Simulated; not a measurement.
## Collinear magnetic orders of TlCrSe2

A self-consistent run ends on one state, which hangs on the start. Several orders of TlCrSe2 are therefore started and their energies compared.

Calculated with an electronic-structure code; PBEsol with U = 3.5 eV on Cr d; plane-wave spin-polarised DFT, collinear, PAW, self-consistent single point; PAW set soft_1.

### Step 1. The starting structure

The structure is trigonal, space group R-3m (No. 166). Conventional cell: a = 3.589 Å, b = 3.589 Å, c = 27.670 Å, α = 90.00°, β = 90.00°, γ = 120.00°. Cr has 6 Se at 2.51 Å nearest. Nearest to Tl lie 2 Se at 3.19 Å. Se has 3 Cr at 2.51 Å and 1 Tl at 3.19 Å nearest. Farther neighbours and most contacts between anions are not listed.

### Step 2. Start 1: ferro +

The first start has every moment pointing the same way.

File input.yaml:

```yaml
crystal:
  lattice:
    - [1.794473128, 1.0360395435, 9.223412]
    - [-1.794473128, 1.0360395435, 9.223412]
    - [0.0, -2.072079087, 9.223412]
  atoms:
    - { symbol: Cr, position: [0.0, 0.0, 0.0], spin: 3.0 }
    - { symbol: Tl, position: [0.5, 0.5, 0.5] }
    - { symbol: Se, position: [0.38463233, 0.38463233, 0.38463233] }
    - { symbol: Se, position: [0.61536767, 0.61536767, 0.61536767] }
magnetization:
  spin_polarized: true
kpoints:
  mp_grid: { grid: [10, 10, 10] }
hamiltonian:
  xc: pbesol
  hubbard: { sites: [{ species: Cr, l: d, u_eff: 3.5 }] }
  pseudopotentials: { kind: paw, paw: { folder: soft_1 }, xc_functional: pbe }
scf:
  occupations: { method: fermi_dirac, width: 0.05 }
checkpoint:
  write: ground.run
  compress: false
  write_wavefunctions: false
  write_every: 100000
```

Started as:

```sh
$ dft run input.yaml --threads 4 --pin off --max-ram 8192MiB --backend cpu --events-out ev --progress --plain --runs-dir out
```

Numbers of over 12 decimals in the logs are rounded to 6 here.

The program printed:

```text
basis.fft_grid_basis auto: the FFT boxes are laid along the combinations [[1, 0, -1], [0, 1, -1], [0, 0, 1]] of the cell's own vectors, 3.589, 3.589 and 9.453 Å long. The dense box has 24×24×64 points. Along the cell's own vectors, as sized, it would have 64×64×64, 7.11 times as many. Of the 12 symmetry operations that the crystal satisfies within crystal.symmetry.tolerance (time reversal apart; of a slab, those that [...]
Cr: projections on atomic orbitals take those of the free atom [Ne] 3s2 3p6 3d5 4s1, of charge +0.00 (hamiltonian.pseudopotentials.projection_atoms); the dataset's partial waves leave at most 7.0e-7 of an orbital's norm unspanned inside its sphere
Tl: projections on atomic orbitals take those of the free atom [Xe 4f14] 5d10 6s2 6p1, of charge +0.00 (hamiltonian.pseudopotentials.projection_atoms); the dataset's partial waves leave at most 3.1e-5 of an orbital's norm unspanned inside its sphere
Se: projections on atomic orbitals take those of the free atom [Ar] 3d10 4s2 4p4, of charge +0.00 (hamiltonian.pseudopotentials.projection_atoms); the dataset's partial waves leave at most 2.3e-6 of an orbital's norm unspanned inside its sphere
Engine: dft, aarch64-unknown-linux-gnu
Pseudopotentials: kind: paw
Pseudopotential: Cr, paw, valence charge 14, recommended cutoff 420 eV (normal), soft_1/Cr.paw
Pseudopotential: Tl, paw, valence charge 13, recommended cutoff 420 eV (normal), soft_1/Tl.paw
Pseudopotential: Se, paw, valence charge 16, recommended cutoff 420 eV (normal), soft_1/Se.paw
Functional definition: PBEsol
  exchange = pbesol_x
  correlation = pbesol_c
Crystal: 4 atoms, lattice volume = 102.886 Å³
Basis set: ecut = 420 eV, 1969 PW (Γ), FFT grids on a1−a3, a2−a3, a3
Bands: 38, of which v1, the nominal top of the filled ones, is band 30 counted from 1 (29 counted from 0)
Symmetry: 12 space group operations
Space group: R-3m (ITA 166), of the structure as read, at distance tolerance 4.7e-5 Å
Magnetic group: BNS 166.97 (UNI 1327), of the structure as read, at distance tolerance 4.7e-5 Å
k-points: 116 of 1000
Non-local potential: Cr, projectors of the file, l = 0: 3, l = 1: 2, l = 2: 3, l = 3: 1
Non-local potential: Tl, projectors of the file, l = 0: 2, l = 1: 2, l = 2: 2, l = 3: 1
Non-local potential: Se, projectors of the file, l = 0: 2, l = 1: 2, l = 2: 3, l = 3: 1
PAW form: soft (Blöchl's): semilocal exchange-correlation on the pseudo side does not see the compensation charge
PAW frozen core: Cr, regenerated for the run's functional, and the local potential with it (the file was generated under x = pbe(κ = 0.804, μ = 0.219515), c = pbe(β = 0.066725))
PAW frozen core: Tl, regenerated for the run's functional, and the local potential with it (the file was generated under x = pbe(κ = 0.804, μ = 0.219515), c = pbe(β = 0.066725))
PAW frozen core: Se, regenerated for the run's functional, and the local potential with it (the file was generated under x = pbe(κ = 0.804, μ = 0.219515), c = pbe(β = 0.066725))
PAW one-centre angular grid: Cr, 590 points (default); XC on 64 Gauss nodes
PAW one-centre angular grid: Tl, 590 points (default); XC on 64 Gauss nodes
PAW one-centre angular grid: Se, 590 points (default); XC on 64 Gauss nodes
Initial density: superposition of atomic densities (chi_scale 0.1, normalization cell, long waves kept whole (reshape's long-wave potential 1.00 eV rms))
Starting moments: Σ|m| = 3 μB on 1 of 4 sites
Initial wavefunctions: pseudopotential atomic-orbital guess
Functional: x = pbesol(κ = 0.804, μ = 0.123457), c = pbesol(β = 0.046)
SCF iter   1: F=—  HF=-25496.836594 eV  |F-HF|=—  |Δ(HF+E_count)|=         —  Δρ=4.27e-2 (↑4.27e-2 ↓2.67e-2)  dr2=2.58e1  dr2_m=3.06e-1  M=2.369 μB ∫|m|=3.646 μB  β_m=1.00  ethr=3.10e-3  ⟨swp⟩=6.6  Hψ=32647  notcnv=0  defer=1
preconditioner: auto → Kerker (q_TF=auto, 2.487 Å⁻¹)  [metal: Δε(μ)=0.005 eV  Ē_g=11.554 eV  σ=0.050 eV  W_gap=0.02  n_scr=30 (ndim 8)  ℏωp=20.4 eV  f_vac=0.050  D(μ)=3.53/eV (n_scr^D=30)]
spin=Collinear: Kerker preconditioning applied to the charge; magnetization (m = ρ↑ − ρ↓) channel mixes plain (no charge-response kernel on spin).
SCF iter   2: F=—  HF=-25495.946835 eV  |F-HF|=—  |Δ(HF+E_count)|=   8.90e-1  Δρ=2.44e-2 (↑2.44e-2 ↓2.16e-2)  dr2=1.25e1  dr2_m=1.27e-1  M=2.490 μB ∫|m|=4.209 μB  β_m=1.00  ethr=3.10e-3  ⟨swp⟩=2.3  Hψ=14600  notcnv=0  defer=405
SCF iter   3: F=—  HF=-25494.653769 eV  |F-HF|=—  |Δ(HF+E_count)|=    1.29e0  Δρ=1.17e-2 (↑1.17e-2 ↓9.17e-3)  dr2=3.40e0  dr2_m=5.44e-3  M=2.467 μB ∫|m|=4.241 μB  β_m=0.30  ethr=3.10e-3  ⟨swp⟩=3.2  Hψ=14493  notcnv=0  defer=422
SCF iter   4: F=—  HF=-25494.444035 eV  |F-HF|=—  |Δ(HF+E_count)|=   2.10e-1  Δρ=7.11e-3 (↑7.11e-3 ↓6.61e-3)  dr2=1.99e-1  dr2_m=1.17e-2  M=2.681 μB ∫|m|=4.276 μB  β_m=1.00  ethr=3.10e-3  ⟨swp⟩=2.2  Hψ=12226  notcnv=0  defer=470
SCF iter   5: F=—  HF=-25494.463048 eV  |F-HF|=—  |Δ(HF+E_count)|=   1.90e-2  Δρ=3.30e-3 (↑3.30e-3 ↓2.51e-3)  dr2=1.96e-1  dr2_m=4.77e-4  M=2.671 μB ∫|m|=4.314 μB  β_m=1.00  ethr=3.37e-4  ⟨swp⟩=2.3  Hψ=18658  notcnv=0  defer=463
SCF iter   6: F=—  HF=-25494.472325 eV  |F-HF|=—  |Δ(HF+E_count)|=   9.28e-3  Δρ=1.72e-3 (↑1.68e-3 ↓1.72e-3)  dr2=8.88e-3  dr2_m=2.82e-4  M=2.715 μB ∫|m|=4.279 μB  β_m=0.30  ethr=3.33e-4  ⟨swp⟩=2.4  Hψ=10287  notcnv=0  defer=463
Mixer restart at iter 6: flushing history
spin-set hold released at iteration 6 (site moments contracting): the magnetisation degrees of freedom join the quasi-Newton model from the next iteration; the mixer history was flushed
SCF iter   7: F=—  HF=-25494.485394 eV  |F-HF|=—  |Δ(HF+E_count)|=   1.31e-2  Δρ=1.42e-3 (↑1.42e-3 ↓1.33e-3)  dr2=5.63e-3  dr2_m=3.73e-4  M=2.720 μB ∫|m|=4.258 μB  β_m=0.58  ethr=1.50e-5  ⟨swp⟩=2.0  Hψ=14670  notcnv=0  defer=459
SCF iter   8: F=—  HF=-25494.507963 eV  |F-HF|=—  |Δ(HF+E_count)|=   2.26e-2  Δρ=7.72e-4 (↑7.32e-4 ↓7.72e-4)  dr2=1.46e-3  dr2_m=2.43e-4  M=2.729 μB ∫|m|=4.214 μB  β_m=0.66  ethr=9.54e-6  ⟨swp⟩=2.0  Hψ=16564  notcnv=0  defer=459
SCF iter   9: F=—  HF=-25494.510412 eV  |F-HF|=—  |Δ(HF+E_count)|=   2.45e-3  Δρ=1.53e-3 (↑1.53e-3 ↓2.44e-4)  dr2=2.78e-3  dr2_m=6.46e-4  M=2.728 μB ∫|m|=4.174 μB  β_m=0.65  ethr=2.48e-6  ⟨swp⟩=2.0  Hψ=16537  notcnv=0  defer=459
[...]
SCF iter  11: F=—  HF=-25494.510780 eV  |F-HF|=—  |Δ(HF+E_count)|=   3.04e-4  Δρ=9.48e-5 (↑5.41e-5 ↓9.48e-5)  dr2=2.30e-5  dr2_m=3.95e-6  M=2.732 μB ∫|m|=4.146 μB  β_m=0.89  ethr=4.90e-7  ⟨swp⟩=2.1  Hψ=12608  notcnv=0  defer=459
SCF iter  12: F=—  HF=-25494.510783 eV  |F-HF|=—  |Δ(HF+E_count)|=   3.15e-6  Δρ=1.59e-5 (↑1.59e-5 ↓1.44e-5)  dr2=2.46e-6  dr2_m=1.28e-8  M=2.732 μB ∫|m|=4.142 μB  β_m=0.89  ethr=3.89e-8  ⟨swp⟩=2.0  Hψ=14385  notcnv=0  defer=466
SCF iter  13: F=—  HF=-25494.510783 eV  |F-HF|=—  |Δ(HF+E_count)|=   1.70e-7  Δρ=1.37e-5 (↑1.37e-5 ↓8.76e-6)  dr2=1.03e-6  dr2_m=8.00e-9  M=2.733 μB ∫|m|=4.141 μB  β_m=0.95  ethr=4.17e-9  ⟨swp⟩=2.3  Hψ=11990  notcnv=0  defer=466
iter 14 met the thresholds in force, and the SCF goes on: an eigenvalue changes by 1.24 meV, over its tolerance of 0.50 meV (output.eigenvalues, Limitations)
SCF iter  14: F=-25494.510783 eV  HF=-25494.510783 eV  |F-HF|=5.97e-8  |Δ(HF+E_count)|=   1.06e-7  Δρ=2.52e-6 (↑2.52e-6 ↓2.16e-6)  dr2=8.93e-8  dr2_m=1.38e-9  M=2.733 μB ∫|m|=4.142 μB  β_m=0.97  ethr=1.69e-10  ⟨swp⟩=2.0  Hψ=23842  notcnv=0
iter 15 met the thresholds in force, and the SCF goes on: an eigenvalue changes by 0.80 meV, over its tolerance of 0.50 meV (output.eigenvalues, Limitations)
SCF iter  15: F=-25494.510783 eV  HF=-25494.510783 eV  |F-HF|=2.24e-8  |Δ(HF+E_count)|=   6.27e-9  Δρ=3.38e-6 (↑3.38e-6 ↓1.01e-6)  dr2=2.79e-8  dr2_m=1.60e-9  M=2.733 μB ∫|m|=4.142 μB  β_m=1.00  ethr=1.51e-10  ⟨swp⟩=1.1  Hψ=21438  notcnv=0
Mixer restart at iter 15: flushing history
SCF iter  16: F=-25494.510782 eV  HF=-25494.510783 eV  |F-HF|=6.01e-7  |Δ(HF+E_count)|=   9.08e-8  Δρ=1.53e-5 (↑1.53e-5 ↓6.00e-6)  dr2=6.32e-7  dr2_m=2.19e-8  M=2.733 μB ∫|m|=4.141 μB  β_m=1.00  ethr=4.72e-11  ⟨swp⟩=2.4  Hψ=15359  notcnv=0  defer=468  κ⁻¹=1.0e0(r=1)
SCF iter  17: F=-25494.510783 eV  HF=-25494.510783 eV  |F-HF|=7.75e-8  |Δ(HF+E_count)|=   8.38e-8  Δρ=2.24e-6 (↑2.24e-6 ↓9.23e-7)  dr2=8.05e-8  dr2_m=6.11e-10  M=2.733 μB ∫|m|=4.142 μB  ethr=4.72e-11  ⟨swp⟩=1.0  Hψ=25022  notcnv=0
SCF 1 converged in 17 iterations: F = -25494.510783 eV  dr2 = 8.05e-8
  greatest PAW one-centre occupation: 1.000 electrons in one spin orbital (limit 2), on the Cr atom at site 0 (counted from 0), in its partial waves of l = 0
SCF converged after 17 iterations
an eigenvalue changed by more than its tolerance at an iteration that met the thresholds in force, so the SCF went on 2 times, its first undamped step at iteration 15: the last check found none over its tolerance
Magnetization: 2.7327 μB (30.8663 up, 28.1337 down)
Absolute magnetization: 4.1270 μB (∫|ρ↑−ρ↓|, with the PAW one-centre terms)
Spin contamination: 0.4455 ħ² per cell (⟨S²⟩ above its minimum at these occupations)
Per-site moments (μB) at R_I (Å): [(3.067251, 1.036054), (-0.0048093, 1.316803), (-0.240940, 1.036054), (-0.240940, 1.036054)]
Free energy (F): -25494.510783 eV
Harris-Foulkes:  -25494.510783 eV  (|F-HF|=7.75e-8)
Internal energy: -25494.500153 eV  (E = F + TS)
E sigma→0 (E₀):  -25494.505468 eV
Entropy (-TS):   -0.010630 eV (-2.658 meV/atom)
Fermi energy:    7.843455 eV
--- Per-component energies (eV) ---
  E_band       = -1075.184588
  E_kinetic    = 787.234628
  E_local      = -10233.846798  (includes V_loc(G=0)·N_el)
  E_nonlocal   = -338.646401
  E_hartree    = 5028.642288
  E_xc         = -466.409418
  E_vxc        = -448.011805  (∫ρ·V_xc dr)
  E_hubbard    = 1.912683  (on-site DFT+U / exact-exchange correction)
  E_vhub       = -4.587197  (the Hubbard potential's part of the band-sum identity)
  E_paw        = -15405.395032  (= ΣΔE_a)
  E_vpaw       = -894.588575  (= ΣTr[D̂ρ^β])
  E_aug_tail   = 0.000071  (compensation charges beyond the density's cutoff)
  E_ewald      = -4870.207410
  E_core_change = 2.215236  (= ΣΔE_core)
  E_smearing   = -0.010630  (= −TS)
  E_closure    = 0.000000  (closes the sum)
  Σ components = -25494.510783   (vs F -25494.510783, Δ=0.00e0)
Occupation matrices written to <dir>
```

Elapsed: 29 s, on 4 threads of Arm Neoverse V1, shared host; peak memory 1 GiB.

Site moment by atom:

```csv
atom,site moment (μB)
Cr1,3.07
Tl2,0.00
Se3,-0.24
Se4,-0.24
```

The run ends ferromagnetic, with moments up to 3.07 μB.

### Step 3. Start 2: antiferro q=(0,0,1/2) +−

Wavevectors q are in fractions of the reciprocal vectors of the first cell as typed.

Opposed moments come next; the k mesh has the same density, so that energies compare.

To compare like with like, the orbital state of the lowest run so far is carried over.

This order needs a doubled cell of 8 atoms.

File input.yaml:

```yaml
crystal:
  lattice:
    - [1.794473128, 1.0360395435, 9.223412]
    - [-1.794473128, 1.0360395435, 9.223412]
    - [0.0, -4.144158174, 18.446824]
  atoms:
    - { symbol: Cr, position: [0.0, 0.0, 0.0], spin: 3.0 }
    - { symbol: Cr, position: [0.0, 0.0, 0.5], spin: -3.0 }
    - { symbol: Tl, position: [0.5, 0.5, 0.25] }
    - { symbol: Tl, position: [0.5, 0.5, 0.75] }
    - { symbol: Se, position: [0.38463233, 0.38463233, 0.192316165] }
    - { symbol: Se, position: [0.38463233, 0.38463233, 0.692316165] }
    - { symbol: Se, position: [0.61536767, 0.61536767, 0.307683835] }
    - { symbol: Se, position: [0.61536767, 0.61536767, 0.807683835] }
magnetization:
  spin_polarized: true
kpoints:
  mp_grid: { grid: [10, 10, 5] }
hamiltonian:
  xc: pbesol
  hubbard:
    occupation_matrices:
      a0_more:
        matrix:
          - [0.9822, 0.0, 0.0, 0.0, 0.0]
          - [0.0, 0.7081, 0.0, 0.0, -0.18]
          - [0.0, 0.0, 0.7081, -0.18, 0.0]
          - [0.0, 0.0, -0.18, 0.8592, 0.0]
          - [0.0, -0.18, 0.0, 0.0, 0.8592]
      a0_less:
        matrix:
          - [0.0564, 0.0, 0.0, 0.0, 0.0]
          - [0.0, 0.1923, 0.0, 0.0, 0.0899]
          - [0.0, 0.0, 0.1923, 0.0899, 0.0]
          - [0.0, 0.0, 0.0899, 0.1247, 0.0]
          - [0.0, 0.0899, 0.0, 0.0, 0.1247]
    sites:
      - { site: 0, l: d, u_eff: 3.5, starting_ns: [{ spin: up, occupation_matrix: a0_more }, { spin: down, occupation_matrix: a0_less }] }
      - { site: 1, l: d, u_eff: 3.5, starting_ns: [{ spin: up, occupation_matrix: a0_less }, { spin: down, occupation_matrix: a0_more }] }
  pseudopotentials: { kind: paw, paw: { folder: soft_1 }, xc_functional: pbe }
scf:
  occupations: { method: fermi_dirac, width: 0.05 }
  lower_state_search: "off"
checkpoint:
  write: ground.run
  compress: false
  write_wavefunctions: false
  write_every: 100000
```

The program printed:

```text
[...]
Crystal: 8 atoms, lattice volume = 205.772 Å³
Basis set: ecut = 420 eV, 3987 PW (Γ)
Bands: 75, of which v1, the nominal top of the filled ones, is band 59 counted from 1 (58 counted from 0)
Symmetry: 4 space group operations
[...]
k-points: 141 of 500
[...]
Starting moments: Σ|m| = 6 μB on 2 of 8 sites
Starting magnetic order: antiferromagnet; a translation exchanges its spin sublattices: spin-degenerate at every k-point
[...]
SCF iter   1: F=—  HF=-50994.205212 eV  |F-HF|=—  |Δ(HF+E_count)|=         —  Δρ=3.50e-2 (↑3.50e-2 ↓3.50e-2)  dr2=5.10e1  dr2_m=5.56e-1  M=0.000 μB ∫|m|=6.704 μB  β_m=1.00  ethr=3.10e-3  ⟨swp⟩=5.6  Hψ=35246  notcnv=0  defer=172
[...]
SCF iter  17: F=-50988.875015 eV  HF=-50988.875015 eV  |F-HF|=8.05e-8  |Δ(HF+E_count)|=   2.67e-7  Δρ=9.21e-7 (↑9.21e-7 ↓9.21e-7)  dr2=8.42e-8  dr2_m=1.98e-11  M=0.000 μB ∫|m|=7.428 μB  ethr=4.89e-11  ⟨swp⟩=1.0  Hψ=29229  notcnv=0
SCF 1 converged in 17 iterations: F = -50988.875015 eV  dr2 = 8.42e-8
[...]
SCF converged after 17 iterations
[...]
Magnetization: 0.0000 μB (59.0000 up, 59.0000 down)
Absolute magnetization: 7.4327 μB (∫|ρ↑−ρ↓|, with the PAW one-centre terms)
[...]
Per-site moments (μB) at R_I (Å): [(2.996481, 1.036054), (-2.996481, 1.036054), (-5.571257455875133e-17, 1.316803), (-4.7158117524393635e-16, 1.316803), (-0.045261, 1.036054), (0.045261, 1.036054), (0.045261, 1.036054), (-0.045261, 1.036054)]
Free energy (F): -50988.875015 eV
[...]
Internal energy: -50988.848474 eV  (E = F + TS)
E sigma→0 (E₀):  -50988.861745 eV
Entropy (-TS):   -0.026541 eV (-3.318 meV/atom)
Fermi energy:    7.859591 eV
[...]
--- Specified on-site occupations, and those of the state reported ---
  electrons in the specified blocks: 9.6144 specified, 9.6039 found
  site 1 (l=d) ↓: largest change of an orbital's occupation 0.0407; electrons 4.1168 specified, 4.0755 found; spectral distance 0.0395
  site 0 (l=d) ↑: largest change of an orbital's occupation 0.0407; electrons 4.1168 specified, 4.0755 found; spectral distance 0.0395
[...]
Occupation matrices written to <dir>
```

The job ended after 78 s (4 threads; peak memory 3.4 GiB; 5.2 min of CPU time).

Site moment by atom:

| atom | site moment (μB) |
| --- | --- |
| Cr1 | 3.00 |
| Cr2 | -3.00 |
| Tl3 | 0.00 |
| Tl4 | 0.00 |
| Se5 | -0.05 |
| Se6 | 0.05 |
| Se7 | 0.05 |
| Se8 | -0.05 |

The run ends antiferromagnetic, with moments up to 3.00 μB, 18.3 meV an atom above the first run in free energy.

### Step 4. Energies of the orders

Lowest of the starts tried; no proof of the ground state. Ranking, by row:

| typed order | final state | order kept | energy over the lowest (meV an atom) | energy (meV a magnetic atom) | largest moment (μB) | net moment (μB a cell) | atoms |
| --- | --- | --- | --- | --- | --- | --- | --- |
| ferro + | ferromagnetic | yes | 0 | 0 | 3.067 | 2.733 | 4 |
| antiferro q=(0,0,1/2) +- | antiferromagnetic | yes | 18.32 | 73.28 | 2.996 | 0 | 8 |

### Step 5. What came out

* lowest state found: ferromagnetic (typed ferro +)
* largest site moment in that state: 3.07 μB
* net moment a cell in that state: 2.73 μB
* next state: antiferromagnetic, 73.3 meV a magnetic atom higher

**Reading.** Of the runs that finished, the ferromagnetic state from the start «ferro +» lies lowest, with moments up to 3.07 μB, 73 meV a magnetic atom below the next, an antiferromagnetic state. The moments on Cr change by no more than 3 % between the orders, so they keep their size.

Caveats: Only free energies at a smearing of 0.05 eV are compared; with states at the Fermi level the differences shift at zero width. Only 2 distinct collinear end states were compared; further patterns, canted and longer-period orders are not in the ranking. The cell is a computed entry of a database, at its computed volume; whether it is the phase that this substance takes at low temperature was not checked, so the results belong to this structure alone. This state has no gap, for one spin at least. Whether the real crystal is a metal was not checked: correlation or a distortion that this level or cell lacks can open a gap in such compounds, and a U can create order in a metal.

[Logs and program files are shortened in this print: banners, set-up blocks, solver, clock and traceback lines can be left out without a mark of their own.]

[Logs are printed without paths, hosts, clocks, repeated set-up lines and the standing remarks that a program may print on its own settings, such as how far it seeks lower states.]

[Hosts, paths, dates, database ids (printed as entryN), source tags and the programs' standing remarks are cut or masked in the printed files.]

[Where a cell is said to come from a database of computed structures, the database is the Materials Project.]
